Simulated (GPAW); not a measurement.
BeTe (F-43m), treated twice.

The database entry behind the starting cell differs from later determinations by our own check (an axis about 1.5 % short against later determinations), so it need not match the best structure at ambient conditions.

```xyz
2
Lattice="0.0000 2.7700 2.7700 2.7700 0.0000 2.7700 2.7700 2.7700 0.0000" Properties=species:S:1:pos:R:3 pbc="T T T"
Be    0.0000    0.0000    0.0000
Te    1.3850    1.3850    1.3850
```

The cell and positions come from the Crystallography Open Database and are kept as given unless a step says otherwise. Spin-orbit coupling is left out unless a run names it.

The first (GPAW, G0W0 on PBE, PAW, 4×4×4 mesh, 134 bands, screening to 125 eV, Godby-Needs plasmon pole) moved the gap on the mesh from 1.86 eV to 2.56 eV.

Q: What gap does the second give (GPAW, G0W0 on PBE, PAW, 4×4×4 mesh, 134 bands, screening to 125 eV, full frequency, Hilbert transform)?

2.61 eV, that is +0.05 eV from the first. These two treatments agree here; that need not hold for other pole counts or grids.

These stock PAW sets were not made for GW; the filled d or f shell of Te lies in the frozen core, which bears on start and correction.

In the G0W0 run levels were corrected at 2 k points alone, so a gap called «on the mesh» is the least over those, and an edge elsewhere would be missed.

Wall times in the study that this comes from, which may hold more runs than are used here (GPAW, PBE, BeTe, 2 atoms, k-mesh 4×4×4, cutoff 600 eV), all on 4 MPI ranks of Arm Neoverse V1, shared host:

| run | bands | screening cutoff | frequencies | wall time |
| --- | --- | --- | --- | --- |
| states at fixed density | 144 | – | – | 9.6 s |
| G0W0 | 134 | 125 eV | plasmon pole | 27 s |
| G0W0 | 134 | 125 eV | full frequency | 56 s |

Each time is that of one step. Some steps read the files of earlier runs, which need not all be listed here.

[Paths, hosts, dates, memory and timing lines, banners, echoed tables and standing remarks are left out of the program output.]

[Logs are printed without paths, hosts, clocks, repeated set-up lines and the standing remarks that a program may print on its own settings, such as how far it seeks lower states.]

[Runs of the session that timed out or met a known fault of the program may be left out.]

[Hosts, paths, dates, database ids (printed as entryN), source tags and the programs' standing remarks are cut or masked in the printed files.]
